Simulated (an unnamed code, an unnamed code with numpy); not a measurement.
## SnO2: Seebeck coefficient, 300 K against p-type doping, fitted and tested on a withheld row

System: SnO2, 4 Sn and 8 O in the cell, space group Pbcn. Cell as run: a = 4.743, b = 5.750, c = 5.247 Å, angles 90.0, 90.0, 90.0°, 12 atoms. From the study “SnO2: band edges, effective masses and transport”.

Method: DFT PBEsol, scalar-relativistic, plane waves, PAW; PAW set soft_1 (unnamed code). Settings shared by all rows: cutoff 600 eV. Semilocal functionals usually give gaps that are too small, and light masses that are too light along with them. Spin–orbit coupling is left out, which can shift and split bands of the heavier elements.

Boltzmann transport in rigid bands with a constant relaxation time, without phonon drag. Mean of the diagonal.

Results; the value marked ? is withheld:

```csv
p-type doping (cm⁻³),"Seebeck coefficient, 300 K (μV/K)"
1.000e17,1020.4
1.000e18,822.0
3.000e18,?
1.000e19,623.7
3.000e19,529.5
1.000e20,427.2
3.000e20,336.4
1.000e21,243.3
```

Q: Choose a law, fit it, and give the withheld Seebeck coefficient, 300 K (p-type doping = 3.000e18 cm⁻³).

**Law.** For a non-degenerate semiconductor the Seebeck coefficient moves by (k/e) ln 10 = 198 μV/K for each decade of carriers, a straight line in log10 n. Only rows with |S| over 200 μV/K (a picked bound, near the onset of degeneracy) and past any maximum of |S| are used. In symbols, S = c0 + c1 log10 n, with Seebeck coefficient, 300 K in μV/K.

**Fit.** Least squares on 7 rows: the means are 19.2791 for log10 n and 571.786 for the value; the sums about the means are Sxx = 11.8636 and Sxy = -2316.83. So c1 = Sxy/Sxx = -195.289 and c0 = 571.786 − c1 × 19.2791 = 4336.79.

```csv
p-type doping (cm⁻³),log10 n,computed,fit,computed − fit
1.000e17,17,1020.4,1016.88,3.52
1.000e18,18,822.0,821.59,0.41
1.000e19,19,623.7,626.30,-2.60
3.000e19,19.477,529.5,533.15,-3.65
1.000e20,20,427.2,431.01,-3.81
3.000e20,20.477,336.4,337.86,-1.46
1.000e21,21,243.3,235.72,7.58
```

The slope is -195 μV/K a decade, 98 % of the non-degenerate 198.

**Prediction.** At p-type doping = 3.000e18 cm⁻³, log10 n = 18.477, so the law predicts 728.44 μV/K. The computed value is 727.3 μV/K, 1.14 below the prediction (0.2 % of it). The row lies between fitted rows, so this is an interpolation. The miss is smaller than the rms residual of the fit, 3.90.

Measured cost of this study's runs, whether or not they are used above (unnamed code, PBEsol, SnO2, 12 atoms, cutoff 600 eV), all on 4 threads of Arm Neoverse V1, shared host:

| run | k-mesh | dense mesh | runs | wall time |
| --- | --- | --- | --- | --- |
| SCF | 4×4×4 | – | 1 | 6.5 s |
| cell relaxation | 6×4×4 | – | 2 | 36 to 48 s each |
| SCF, dense-mesh levels and bands, from a saved state | 6×4×4 | 10×8×8 | 1 | 46 s |
| SCF and states at listed k-points, from a saved state | 6×4×4 | – | 3 | 11 to 38 s each |

Each time is that of one step. Some steps read the files of earlier runs, which need not all be listed here.

[Launcher and loader lines and one remark on files are left out of these logs.]

[Logs are printed without paths, hosts, clocks, repeated set-up lines and the standing remarks that a program may print on its own settings, such as how far it seeks lower states.]

[Hosts, paths, dates, database ids (printed as entryN), source tags and the programs' standing remarks are cut or masked in the printed files.]
